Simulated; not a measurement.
The system is CaC2 (I4/mmm), space group I4/mmm.

```xyz
3
Lattice="-1.9104 1.9104 3.1691 1.9104 -1.9104 3.1691 1.9104 1.9104 -3.1691" Properties=species:S:1:pos:R:3 pbc="T T T"
Ca    0.0000    0.0000    0.0000
C     0.0000    0.0000    3.7999
C     0.0000    0.0000    2.5382
```

Computed with an electronic-structure code: DFT PBEsol, scalar-relativistic, plane waves, PseudoDojo norm-conserving pseudopotentials. Settings: cutoff 1115.67 eV, 12×12×12 k-mesh, fixed occupations.

Activity x (w_L - w)^4 (n + 1)/w, 532 nm, 300 K; the tensors are static ones, while 532 nm light lies above the computed direct gap, where resonance would change the heights; modes without the macroscopic field alone.

Q: Give the Raman spectrum at this level of theory.

3 atoms give 6 optical modes at Γ; symmetry groups them and decides which can show, and 2 distinct lines are stronger than 1 % of the strongest. The crystal has an inversion centre, so only even (g) modes are Raman active. The strongest Raman line lies at 1860 cm⁻¹ (A1g), followed by 304 (Eg).

Raman lines, with heights relative to the strongest:

```
position (cm⁻¹)  label  relative intensity
            233     Eu                 0.0
            304     Eg                  29
            316    A2u                 0.0
           1860    A1g                 100
```

The run (DFPT phonons and Raman tensors, PBEsol, CaC2, 3 atoms, k-mesh 12×12×12, cutoff 1115.7 eV) took 5.9 min on 4 threads of Arm Neoverse V2, shared host.

[Logs are printed without paths, hosts, clocks, repeated set-up lines and the standing remarks that a program may print on its own settings, such as how far it seeks lower states.]

[Hosts, paths, dates, database ids (printed as entryN), source tags and the programs' standing remarks are cut or masked in the printed files.]
